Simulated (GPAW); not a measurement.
# K K-edge XANES of K2S (Fm-3m), part 3 of 3

Aim: the near-edge shape at the K K edge of K2S (Fm-3m), and what the core hole does to it.

GPAW 26.7.0; X-ray absorption from dipole matrix elements to empty bands, plane-wave PAW LDA.

So far. Step 5 (Spectrum with FCH, K atom 1): The hole costs E(hole) − E(ground) = 3608.56 eV, and the lowest empty level of the hole cell on the spectrum's mesh lies at 3.16 eV, which puts the zero at 3611.72 eV. One term is added: -19.73 eV, since the hole is spin-paired here and a spin-polarised one costs that much less in the free atom (computed apart). The photon energy is then 3591.99 eV. The tabulated edge of the element is 3608.4 eV.

## (8) Spectrum with FCH, K atom 1

A smaller cell brings the holes closer; here they are 5.2 Å apart.

Changed against the first core-hole run: supercell atoms from 12 to 3; the field's mesh follows (3×3×3 to 4×4×4).

The input, xas.py:

```python
import numpy as np
from ase import Atoms
from ase.parallel import parprint, paropen
from gpaw import GPAW, PW, FermiDirac, Mixer, MixerDif, setup_paths
from gpaw.test import gen
setup_paths.insert(0, '.')
gen('K', name='fch1s', xcname='LDA', corehole=(1, 0, 1), write_xml=True)
from gpaw.mpi import world
world.barrier()

atoms = Atoms('K2S',
    cell=[[0, 3.6955, 3.6955],
     [3.6955, 0, 3.6955],
     [3.6955, 3.6955, 0]],
    scaled_positions=[[0.75, 0.75, 0.75],
     [0.25, 0.25, 0.25],
     [0, 0, 0]],
    pbc=True)
atoms.calc = calc = GPAW(legacy_gpaw=True, mode=PW(430), xc='LDA', setups={0: 'fch1s'},
    kpts={'size': (4, 4, 4), 'gamma': True}, occupations=FermiDirac(0.02),
    charge=0, mixer=Mixer(0.1, 5, 50), maxiter=150,
    convergence={'density': 0.0001}, txt='scf.txt')
energy = atoms.get_potential_energy() + calc.get_reference_energy()
ef = calc.get_fermi_level()
out = dict(energy=energy, fermi=ef, forces=atoms.get_forces().tolist())
parprint(f'all-electron energy {energy:.4f} eV, Fermi level {ef:.4f} eV')
ev = np.array([[calc.get_eigenvalues(k, s) for k in range(len(calc.get_ibz_k_points()))] for s in range(calc.get_number_of_spins())])
out['homo'], out['lumo'], out['counts'] = ev[ev < ef].max(), ev[ev > ef].min(), sorted(set((ev < ef).sum((0, 2)).tolist()))
out['filled'] = (ev[:, 0] < ef).sum(1).tolist()

from ase.units import Ha
from gpaw.xas import dipole_matrix_elements
nb = int(calc.get_number_of_electrons() / 2) + 63
top, nb = nb, nb + 8 + nb // 12
nscf = calc.fixed_density(kpts={'size': (5, 5, 5), 'gamma': True}, nbands=nb,
    convergence={'bands': top, 'eigenstates': 1e-5}, maxiter=60, txt='nscf.txt')
cell = atoms.cell.array
ops = [cell.T @ U.T @ np.linalg.inv(cell.T) for U in nscf.wfs.kd.symmetry.op_scc]
filled = [12]  # bands filled in the ground state, by spin
E = np.arange(-6, 34, 0.1)
fwhm = np.interp(E, [4, 25], [0.9, 3.5])
Y, X, zero, highest = 0, 0, 1e9, 1e9
for spin in range(nscf.get_number_of_spins()):
    wfs = nscf.wfs
    A = dipole_matrix_elements(wfs.setups[0])
    eps = np.zeros((wfs.kd.nibzkpts, nb))
    d = np.zeros((3, A.shape[1], wfs.kd.nibzkpts, nb), complex)
    for kpt in wfs.kpt_u:
        if kpt.s == spin and 0 in kpt.P_ani:
            eps[kpt.k] = kpt.eps_n * Ha
            d[:, :, kpt.k] = (kpt.weight * wfs.nspins / 2) ** 0.5 * np.inner(A, kpt.P_ani[0])
    world.sum(eps)
    world.sum(d)
    T = np.einsum('amkn,bmkn->abkn', d, d.conj()).real
    T = sum(np.einsum('ai,ijkn,bj->abkn', R, T, R) for R in ops) / len(ops)
    empty = np.ones_like(eps, bool) & (np.arange(nb) >= filled[spin])
    zero, highest = min(zero, eps[empty].min()), min(highest, eps[:, top - 1].min())
    lines = [(eps, T, empty)] if spin == 0 else lines + [(eps, T, empty)]
for eps, T, empty in lines:
    f = np.einsum('aakn->akn', T).reshape(3, -1)
    x = eps.ravel() - zero
    w = np.interp(x, E, fwhm) / 2.35482
    g = np.exp(-0.5 * ((E[:, None] - x) / w) ** 2) / (w * (2 * np.pi) ** 0.5)
    Y = Y + (f * empty.ravel()) @ g.T
    X = X + (f * ~empty.ravel()) @ g.T
out.update(E=E.round(2).tolist(), xas=Y.tolist(), xes=X.tolist(), zero=zero, valid=highest - zero, nk=len(eps), nb=nb)
for i in range(0, len(E), 10):
    parprint(f'{E[i]:7.2f}', *(f'{v:10.3e}' for v in Y[:, i]))
import json
with paropen('out.json', 'w') as f:
    json.dump(out, f)
```

Run with:

```
$ OMP_NUM_THREADS=1 mpirun -n 4 gpaw python xas.py
```

Numbers of over 12 decimals in the logs are rounded to 6 here.

Output:

```text
Input parameters:
  convergence: {density: 0.0001}
  kpts: {gamma: True,
         size: (4, 4, 4)}
  maxiter: 150
  mixer: {backend: pulay,
          beta: 0.1,
          method: separate,
          nmaxold: 5,
          weight: 50}
  mode: {ecut: 430.0,
         name: pw}
  occupations: {fixmagmom: False,
                name: fermi-dirac,
                width: 0.02}
  setups: {0: fch1s}

Initialize ...

[...]
*p    :    -0.291340
*d    :     0.000000
--------------------------------

Diagonalizing with gridspacing h=0.050

state   all-electron     PAW
-------------------------------
3s:      -1.923222    -1.923900
3p:      -1.291340    -1.292876
*d:                   -0.316348
*f:                   -0.033378
-------------------------------
all-electron energy -39908.4546 eV, Fermi level 1.8131 eV
[...]
32.00  8.722e-07  8.722e-07  8.722e-07
  33.00  8.365e-07  8.365e-07  8.365e-07
[key lines of the parts left out:]
Converged after 19 iterations.
Dipole moment: (0.982433, 0.982433, 0.982433) |e|*Ang
Free energy:    -21.719760
Fermi level: 1.81305
```

Wall time 9.6 s (4 MPI ranks of Arm Neoverse V2, shared host); peak memory 0.19 GiB.

```
E (eV)  first run  this run
  -2.0       0.00      0.00
  -1.0       0.00      0.00
   0.0       0.01      0.00
   1.0       0.61      0.21
   2.0       0.48      0.41
   3.0       0.53      0.54
   4.0       2.24      1.33
   5.0       1.74      2.60
   6.0       0.74      0.85
   7.0       0.29      0.51
   8.0       0.55      0.51
   9.0       1.05      0.63
  10.0       1.62      1.50
  11.0       1.66      2.00
  12.0       1.31      1.43
  13.0       0.87      0.94
  14.0       0.85      0.88
  15.0       1.01      0.99
  16.0       1.09      1.08
  17.0       1.01      1.08
  18.0       0.93      1.04
  19.0       0.90      0.97
  20.0       0.91      0.94
  21.0       0.96      1.02
  22.0       1.02      1.11
  23.0       1.06      1.12
  24.0       1.06      1.03
  25.0       1.01      0.93
  26.0       0.95      0.90
  27.0       0.93      0.94
  28.0       0.96      0.99
  29.0       0.95      1.00
  30.0       0.88      0.99
  31.0       0.83      0.96
```

The scaled spectrum changes by 24 % r.m.s. A shift of +0.4 eV leaves 13 %. The highest intensity below 24 eV goes from 4.3 eV (2.40) to 4.9 eV (2.63).

The photon energy of the zero moves by -0.34 eV.

## (9) Spectrum with FCH, K atom 1

Another set-up is tried: limit of SCF steps to 8.

xas.py: that of step 8 with these lines changed.

```diff
@@ -10,13 +10,22 @@
 
-atoms = Atoms('K2S',
-    cell=[[0, 3.6955, 3.6955],
-     [3.6955, 0, 3.6955],
-     [3.6955, 3.6955, 0]],
-    scaled_positions=[[0.75, 0.75, 0.75],
+atoms = Atoms('K8S4',
+    cell=[[-7.391, 0, 0],
+     [0, 0, 7.391],
+     [0, 7.391, 0]],
+    scaled_positions=[[0.25, 0.75, 0.75],
      [0.25, 0.25, 0.25],
-     [0, 0, 0]],
+     [0.75, 0.75, 0.25],
+     [0.75, 0.25, 0.75],
+     [0.75, 0.25, 0.25],
+     [0.75, 0.75, 0.75],
+     [0.25, 0.25, 0.75],
+     [0.25, 0.75, 0.25],
+     [0, 0, 0],
+     [0, 0.5, 0.5],
+     [0.5, 0, 0.5],
+     [0.5, 0.5, 0]],
     pbc=True)
 atoms.calc = calc = GPAW(legacy_gpaw=True, mode=PW(430), xc='LDA', setups={0: 'fch1s'},
-    kpts={'size': (4, 4, 4), 'gamma': True}, occupations=FermiDirac(0.02),
-    charge=0, mixer=Mixer(0.1, 5, 50), maxiter=150,
+    kpts={'size': (3, 3, 3), 'gamma': True}, occupations=FermiDirac(0.02),
+    charge=0, mixer=Mixer(0.1, 5, 50), maxiter=8,
     convergence={'density': 0.0001}, txt='scf.txt')
@@ -32,5 +41,5 @@
 from gpaw.xas import dipole_matrix_elements
-nb = int(calc.get_number_of_electrons() / 2) + 63
+nb = int(calc.get_number_of_electrons() / 2) + 242
 top, nb = nb, nb + 8 + nb // 12
-nscf = calc.fixed_density(kpts={'size': (5, 5, 5), 'gamma': True}, nbands=nb,
+nscf = calc.fixed_density(kpts={'size': (2, 2, 2), 'gamma': True}, nbands=nb,
     convergence={'bands': top, 'eigenstates': 1e-5}, maxiter=60, txt='nscf.txt')
@@ -38,3 +47,3 @@
 ops = [cell.T @ U.T @ np.linalg.inv(cell.T) for U in nscf.wfs.kd.symmetry.op_scc]
-filled = [12]  # bands filled in the ground state, by spin
+filled = [48]  # bands filled in the ground state, by spin
 E = np.arange(-6, 34, 0.1)
```

Output:

```text
Input parameters:
  convergence: {density: 0.0001}
  kpts: {gamma: True,
         size: (3, 3, 3)}
  maxiter: 8
  mixer: {backend: pulay,
          beta: 0.1,
          method: separate,
          nmaxold: 5,
          weight: 50}
  mode: {ecut: 430.0,
         name: pw}
  occupations: {fixmagmom: False,
                name: fermi-dirac,
                width: 0.02}
  setups: {0: fch1s}

Initialize ...

[... PAW data sets ...]

Reference energy: -170404.506562  # eV

Spin-paired calculation

[... convergence settings ...]
Symmetries present (total): 6
[...]
iter:   4   -53.674648   -1.83  -1.39
iter:   5   -53.624042   -2.06  -1.49
iter:   6   -53.601209   -2.08  -1.88
iter:   7   -53.526079   -2.54  -2.06
iter:   8   -53.523306   -4.07  -2.44

Did not converge!

Here are some tips:

1) Make sure the geometry and spin-state is physically sound.
2) Use less aggressive density mixing.
3) Solve the eigenvalue problem more accurately at each scf-step.
4) Use a smoother distribution function for the occupation numbers.
5) Try adding more empty states.
6) Use enough k-points.
7) Don't let your structure optimization algorithm take too large steps.
8) Solve the Poisson equation more accurately.
9) Better initial guess for the wave functions.

See details here:
```

Run time: 20 s. Hardware: 4 MPI ranks; peak memory 0.23 GiB.

The step limit was set too low: the run stopped before it met its threshold, however near it may have come, and gives no result to build on.

## (10) With and without the hole

Both curves are counted from their own zero, so only the shift of weight within the empty states shows.

```
E (eV)  no hole   FCH
  -2.0     0.00  0.00
  -1.0     0.00  0.00
   0.0     0.00  0.01
   1.0     0.27  0.61
   2.0     0.38  0.48
   3.0     0.56  0.53
   4.0     0.87  2.24
   5.0     1.76  1.74
   6.0     1.56  0.74
   7.0     0.46  0.29
   8.0     0.43  0.55
   9.0     0.61  1.05
  10.0     1.19  1.62
  11.0     1.60  1.66
  12.0     1.80  1.31
  13.0     1.28  0.87
  14.0     0.97  0.85
  15.0     1.08  1.01
  16.0     1.27  1.09
  17.0     1.23  1.01
  18.0     1.10  0.93
  19.0     1.04  0.90
  20.0     1.01  0.91
  21.0     1.03  0.96
  22.0     1.13  1.02
  23.0     1.20  1.06
  24.0     1.21  1.06
  25.0     1.16  1.01
  26.0     1.12  0.95
  27.0     1.12  0.93
  28.0     1.14  0.96
  29.0     1.12  0.95
  30.0     1.06  0.88
  31.0     1.00  0.83
```

With each curve scaled to its own mean, the area from −2 to 6 eV with the hole is 6.0 against 4.7, and the centre of weight from −1 to 20 eV moves by -0.9 eV: the hole pulls the absorber's empty states down.

## (11) Results

```
absorber and edge                               : K K, atom 1 of the ground-state input (counted from 1)
surroundings                                    : 4 S at 3.20 Å (tetrahedral, site symmetry -43m)
highest intensity below 24 eV                   : 4.3 eV above the zero, height 2.40
photon energy of the zero, with the added terms : 3592.0 eV (raw 3611.7 eV; LDA puts this hole about 11 eV below PBE, itself good to a few eV)
```

What this shows: The K K edge of atom 1, with 4 S at 3.20 Å (tetrahedral, site symmetry -43m), has its highest intensity of the first 24 eV at 4.3 eV above the zero, near 3596 eV in photon energy (LDA puts this hole about 11 eV below PBE, itself good to a few eV), 2.4 times the mean level of the first 20 eV (Gaussian full width 0.9 eV up to 4 eV, rising linearly to 3.5 eV at 25 eV). With each curve scaled to its own mean, the area from −2 to 6 eV with the hole is 6.0 against 4.7, and the centre of weight from −1 to 20 eV moves by -0.9 eV: the hole pulls the absorber's empty states down. The neutral-cell energy lies +0.8 eV from the charged-cell zero, a gap made of the charged-cell error and of where the added electron settles. Changing the supercell atoms from 12 to 3 alters the shape by 24 % r.m.s., a modest effect on the whole. The mesh is coarse (0.28 Å⁻¹ between points), so small maxima may be mesh ripples. Lifetime broadening is put in by hand, and intensities beyond about 20 eV depend on it and on the partial waves. The structure is a published determination, not relaxed.

[Banner, clock and machine lines of the logs are left out without a mark of their own.]

[Logs are printed without paths, hosts, clocks, repeated set-up lines and the standing remarks that a program may print on its own settings, such as how far it seeks lower states.]

[Hosts, paths, dates, database ids (printed as entryN), source tags and the programs' standing remarks are cut or masked in the printed files.]

[Lists of maxima count a maximum above −3 eV only where it reaches 4 % of the highest in the window and stands out from its surroundings by 2 % of it (1.5 % where it reaches 55 %); shoulders and weaker maxima are passed over, and of the rest the first, up to two pre-edge ones and the few strongest are named.]
